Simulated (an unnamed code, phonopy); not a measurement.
# ZnSe (Stilleite): pressure against volume, fitted and tested on a withheld row

System: ZnSe (Stilleite), 1 Zn and 1 Se in the cell, space group F-43m. From the study “ZnSe (Stilleite, F-43m): a volume series of phonon spectra”.

Method: DFT LDA, scalar-relativistic, plane waves, PAW; PAW set soft_1 (unnamed code). Settings shared by all rows: cutoff 420 eV. The log warns that the k-mesh is coarse for the response calculation and asks for a check on a denser one.

The table, with one value held back:

```csv
volume (Å³/atom),pressure (GPa)
20.923,2.340
21.247,?
21.57,-0.001
21.894,-1.034
22.217,-1.983
22.649,-3.132
```

**Question.** What pressure should the row at volume = 21.247 Å³/atom hold? Fit a suitable law to the other rows.

**Law.** The bulk modulus is B = −dP/d ln V, and it changes with volume, so the pressure is fitted as a parabola in u = ln(V/21.894). In symbols, P = c0 + c1 u + c2 u², with pressure in GPa.

**Fit.** Least squares on 5 rows gives c0 = -1.03515, c1 = -67.1907 and c2 = 158.608.

```
volume (Å³/atom)          u  computed      fit  computed − fit
          20.923  -0.045364     2.340   2.3393          0.0007
           21.57  -0.014909    -0.001   0.0019         -0.0029
          21.894          0    -1.034  -1.0352          0.0011
          22.217   0.014645    -1.983  -1.9851          0.0021
          22.649   0.033903    -3.132  -3.1308         -0.0012
```

At V = 21.894, where u = 0, the slope gives B = −dP/d ln V = 67.2 GPa. The fit crosses zero pressure at u = -0.0149, V = 21.57 Å³/atom.

**Prediction.** At volume = 21.247 Å³/atom, u = -0.029997, so the law predicts 1.1231 GPa. The computed value is 1.120 GPa, 0.0031 below the prediction (0.3 % of it). The row lies between fitted rows, so this is an interpolation. The miss is 1.7 times the rms residual of the fit, 0.0018.

Wall times in the study that this comes from, which may hold more runs than are used here (unnamed code, LDA, ZnSe, 2 atoms, cutoff 420 eV), all on 4 threads of Arm Neoverse V1, shared host:

| run | k-mesh | q-mesh | runs | wall time |
| --- | --- | --- | --- | --- |
| SCF | 6×6×6 | – | 1 | 1.3 s |
| cell relaxation | 8×8×8 | – | 2 | 2.1 to 4.4 s each |
| DFPT phonons | 8×8×8 | 4×4×4 | 6 | 2.3 to 2.6 min each |
| SCF | 8×8×8 | – | 5 | 0.98 to 1.1 s each |

[Logs are printed without paths, hosts, clocks, repeated set-up lines and the standing remarks that a program may print on its own settings, such as how far it seeks lower states.]

[Hosts, paths, dates, database ids (printed as entryN), source tags and the programs' standing remarks are cut or masked in the printed files.]

[A step with changed settings may run another functional than the one named; its input shows which.]
